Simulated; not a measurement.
## EuMg2Sb2: parallel and opposed starts

A self-consistent run ends on one state, which hangs on the start. Several orders of EuMg2Sb2 are therefore started and their energies compared.

Method: PBE with U = 6 eV on Eu f; plane-wave spin-polarised DFT, collinear, default PAW files, self-consistent single point.

Experimental background.

For EuMg2Sb2, trigonal CaAl2Si2-type (flux-grown single crystal, 1.8 K), “A-type antiferromagnetic order in semiconducting EuMg2Sb2 single crystals” (2022, arxiv:2204.05261) gives, by isothermal magnetization up to 5.5 T: moment (saturation moment per Eu, both field directions) 7 ± 0.5 μB [field-induced saturation moment above the critical fields, not the zero-field ordered …].

Most raw output is cut from this account.

**1. The starting structure**

It takes space group P-3m1 (No. 164, trigonal). The conventional cell has a = 4.695 Å, b = 4.695 Å, c = 7.724 Å, α = 90.00°, β = 90.00°, γ = 120.00°. Nearest to Eu lie 6 Sb at 3.34 Å. Nearest to Mg lie 4 Sb at 2.86 to 2.92 Å. Sb has 4 Mg at 2.86 to 2.92 Å and 3 Eu at 3.34 Å nearest. Farther neighbours are not listed.

As a file:

```cif
data_structure
_symmetry_space_group_name_H-M 'P 1'
_symmetry_Int_Tables_number 1
_cell_length_a 4.6950
_cell_length_b 4.6950
_cell_length_c 7.7240
_cell_angle_alpha 90.000
_cell_angle_beta 90.000
_cell_angle_gamma 120.000
_cell_volume 147.45
loop_
_atom_site_label
_atom_site_type_symbol
_atom_site_fract_x
_atom_site_fract_y
_atom_site_fract_z
_atom_site_occupancy
Eu1 Eu 0.00000 0.00000 0.00000 1
Mg2 Mg 0.33333 0.66667 0.63080 1
Mg3 Mg 0.66667 0.33333 0.36920 1
Sb4 Sb 0.66667 0.33333 0.74710 1
Sb5 Sb 0.33333 0.66667 0.25290 1
```

**2. Start 1: ferro +**

A self-consistent run from these starting moments shows which magnetic state they lead to.

All moments start parallel, the simplest order.

The input, input.yaml:

```yaml
crystal:
  lattice:
    - [4.695, 0.0, 0.0]
    - [-2.3475, 4.0659892708, 0.0]
    - [0.0, 0.0, 7.724]
  atoms:
    - { symbol: Eu, position: [0.0, 0.0, 0.0], spin: 7.0 }
    - { symbol: Mg, position: [0.3333333333, 0.6666666667, 0.6308] }
    - { symbol: Mg, position: [0.6666666667, 0.3333333333, 0.3692] }
    - { symbol: Sb, position: [0.6666666667, 0.3333333333, 0.7471] }
    - { symbol: Sb, position: [0.3333333333, 0.6666666667, 0.2529] }
magnetization:
  spin_polarized: true
kpoints:
  mp_grid: { grid: [8, 8, 6] }
hamiltonian:
  xc: pbe
  hubbard: { sites: [{ species: Eu, l: f, u_eff: 6.0 }] }
scf:
  occupations: { method: fermi_dirac, width: 0.15 }
  lower_state_search: "off"
checkpoint:
  write: ground.run
  compress: false
  write_wavefunctions: false
  write_every: 100000
output:
  write_density: true
  write_potential: true
  elf: true
  volumetric_format: npy
```

The run is started by

```console
dft run input.yaml --threads 4 --pin off --max-ram 8192MiB --backend cpu --events-out ev --progress --plain --runs-dir out
```

It took 30 s on 4 threads of Arm Neoverse V1, shared host; peak memory 0.9 GiB; 1.8 min of CPU time.

Site moment by atom:

| atom | site moment (μB) |
| --- | --- |
| Eu1 | 6.94 |
| Mg2 | -0.01 |
| Mg3 | -0.01 |
| Sb4 | -0.02 |
| Sb5 | -0.02 |

The run ends ferromagnetic, with moments up to 6.94 μB.

Spin density in the ac plane at fractional y = 0.333, with atoms of Mg and Sb within 0.2 Å of it.

Ten even steps from '_' (-0.65 × 1e-2 e/Å³) to '@' (1.78 × 1e-2 e/Å³), each cell a mean:
```
**%%@@%%**++==--::::::--==++
++**##****==--::......::--==
==++++++++==--..______..::--
--========--::__________..--
----------::......::::....::
::------::::....::::::......
::::::::::......::::::::....
::::::::::......::::::......
::::::::::::....::::::......
::::::::::::::::::::::::::::
::::::::::::::::::::::::::::
::::::::::::::::::::::::::::
::::::::::::::::::::::::::::
::::::::::::::::::::::::::::
::::::::::::::::::::::::::::
::::::::::::::::::::::::::::
::::::::::::::::::::::::::::
::------::::::::::::::::::::
----====--------::::::::----
==++++++==------------------
++**##**++====------------==
**##%%%%**++==----------====
**%%@@@@##++==----------==++
```
Columns run along a (4.7 Å), rows up along c (7.7 Å). Atoms in or near the plane, at fractional coordinates: Mg at (0.67, 0.37), Sb at (0.67, 0.75).

Valence density in the ac plane at fractional y = 0.333, with atoms of Mg and Sb within 0.2 Å of it. It is the smooth field of the valence electrons, not physical close to the nuclei.

Ten steps, logarithmic in the rise over the least value, from '0' (0 e/Å³) to '9' (24 e/Å³), each cell a mean:
```
00000000000000
00000000111100
00000011222110
00000012454311
00000124687421
00000124898521
00000124787421
00000112454311
00000011222110
00000001111100
00000000010000
00000000011000
00000000354100
00000002798300
00000003898400
00100001576200
01111000121000
01110000000000
01110000000000
00000000000000
00000000000000
00000000000000
00000000000000
```
Columns run along a (4.7 Å), rows up along c (7.7 Å). Atoms in or near the plane, at fractional coordinates: Mg at (0.67, 0.37), Sb at (0.67, 0.75).

ELF in the ac plane at fractional y = 0.333, with atoms of Mg and Sb within 0.2 Å of it. It is the smooth field of the valence electrons, not physical close to the nuclei.

Ten even steps from '0' (0.00) to '9' (0.68), each cell a mean:
```
01110126888631
10001269999973
21002698766897
62125986433589
84237974100369
95348963000259
95348974100369
84237985323579
63126898656799
42124689999997
32122468877875
33333332111233
45554310343113
77777512545314
88888713535416
99899831555228
99999961121159
99999973101369
88888864212357
55555542111234
12221111111111
01110001111100
01110012343210
```
Columns run along a (4.7 Å), rows up along c (7.7 Å). Atoms in or near the plane, at fractional coordinates: Mg at (0.67, 0.37), Sb at (0.67, 0.75).

**3. Start 2: antiferro q=(0,1/2,0) +−**

Wavevectors q are in fractions of the reciprocal vectors of the first cell as typed.

Opposed moments come next; the k mesh has the same density, so that energies compare.

This order needs a doubled cell of 10 atoms.

input.yaml, the sections that differ from step 2:

```yaml
crystal:
  lattice:
    - [4.695, 0.0, 0.0]
    - [-4.695, 8.1319785416, 0.0]
    - [0.0, 0.0, 7.724]
  atoms:
    - { symbol: Eu, position: [0.0, 0.0, 0.0], spin: 7.0 }
    - { symbol: Eu, position: [0.0, 0.5, 0.0], spin: -7.0 }
    - { symbol: Mg, position: [0.3333333333, 0.3333333334, 0.6308] }
    - { symbol: Mg, position: [0.3333333333, 0.8333333333, 0.6308] }
    - { symbol: Mg, position: [0.6666666667, 0.1666666666, 0.3692] }
    - { symbol: Mg, position: [0.6666666667, 0.6666666666, 0.3692] }
    - { symbol: Sb, position: [0.6666666667, 0.1666666666, 0.7471] }
    - { symbol: Sb, position: [0.6666666667, 0.6666666666, 0.7471] }
    - { symbol: Sb, position: [0.3333333333, 0.3333333334, 0.2529] }
    - { symbol: Sb, position: [0.3333333333, 0.8333333333, 0.2529] }
kpoints:
  mp_grid: { grid: [8, 4, 6] }
# magnetization, hamiltonian, scf, checkpoint: as in step 2
# output: removed
```

Run time: 2.5 min. Hardware: 4 threads; peak memory 3 GiB.

Site moment by atom:

```
atom  site moment (μB)
 Eu1              6.95
 Eu2             -6.95
 Mg3              0.00
 Mg4              0.00
 Mg5              0.00
 Mg6              0.00
 Sb7              0.00
 Sb8              0.00
 Sb9              0.00
Sb10              0.00
```

The run ends antiferromagnetic, with moments up to 6.95 μB, 0.0714 meV an atom above the first run in free energy.

**4. The states side by side**

Lowest of the starts tried; no proof of the ground state. Ranking, by row:

| typed order | final state | order kept | energy over the lowest (meV an atom) | energy (meV a magnetic atom) | largest moment (μB) | net moment (μB a cell) | atoms |
| --- | --- | --- | --- | --- | --- | --- | --- |
| ferro + | ferromagnetic | yes | 0 | 0 | 6.942 | 7.002 | 5 |
| antiferro q=(0,1/2,0) +- | antiferromagnetic | yes | 0.071 | 0.357 | 6.945 | 0 | 10 |

**5. Summary of results**

```json
{
 "lowest state found": "ferromagnetic (typed ferro +)",
 "largest site moment in that state": "6.94 μB",
 "net moment a cell in that state": "7 μB",
 "next state": "antiferromagnetic, 0.357 meV a magnetic atom higher"
}
```

**Reading.** Of the runs that finished, the ferromagnetic state from the start «ferro +» lies lowest, with moments up to 6.94 μB, 0.36 meV a magnetic atom below the next, an antiferromagnetic state. The two lowest states lie so close that the mesh, the functional or spin–orbit coupling could swap them. The moments on Eu change by no more than 1 % between the orders, so they keep their size. The smearing matters: by the energies extrapolated to zero width, «antiferro q=(0,1/2,0) +−» would come first. These are free energies at a smearing of 0.15 eV; extrapolated to zero width the step to the next state is -0.0495 meV a magnetic atom.

What this leaves open: Only 2 distinct collinear end states were compared; further patterns, canted and longer-period orders are not in the ranking. Computed site moments are spin alone, and a bulk measurement is set against the net moment of the parallel state; measured ones hold the orbital part as well. The cell is a database entry; whether it is the phase that this substance takes at low temperature was not checked, so the results belong to this structure alone. The program's own search for lower states was off in the run that this rests on. The 4f shell is half filled, so it carries no orbital moment to first order.

Computed beside measured:

```
                                     quantity  measured  PBE with U = 6 eV on Eu f
moment (net of the parallel state, a Eu) (μB)         7              7.00 (+0.0 %)
```

Measured values from arxiv:2204.05261 (2022).

Verdict: The moment matches within 0.05 %. No cell relaxation is part of this session.

[Logs and program files are shortened in this print: banners, set-up blocks, solver, clock and traceback lines can be left out without a mark of their own.]

[Logs are printed without paths, hosts, clocks, repeated set-up lines and the standing remarks that a program may print on its own settings, such as how far it seeks lower states.]

[Hosts, paths, dates, database ids (printed as entryN), source tags and the programs' standing remarks are cut or masked in the printed files.]

[Where a cell is said to come from a database of computed structures, the database is the Materials Project.]
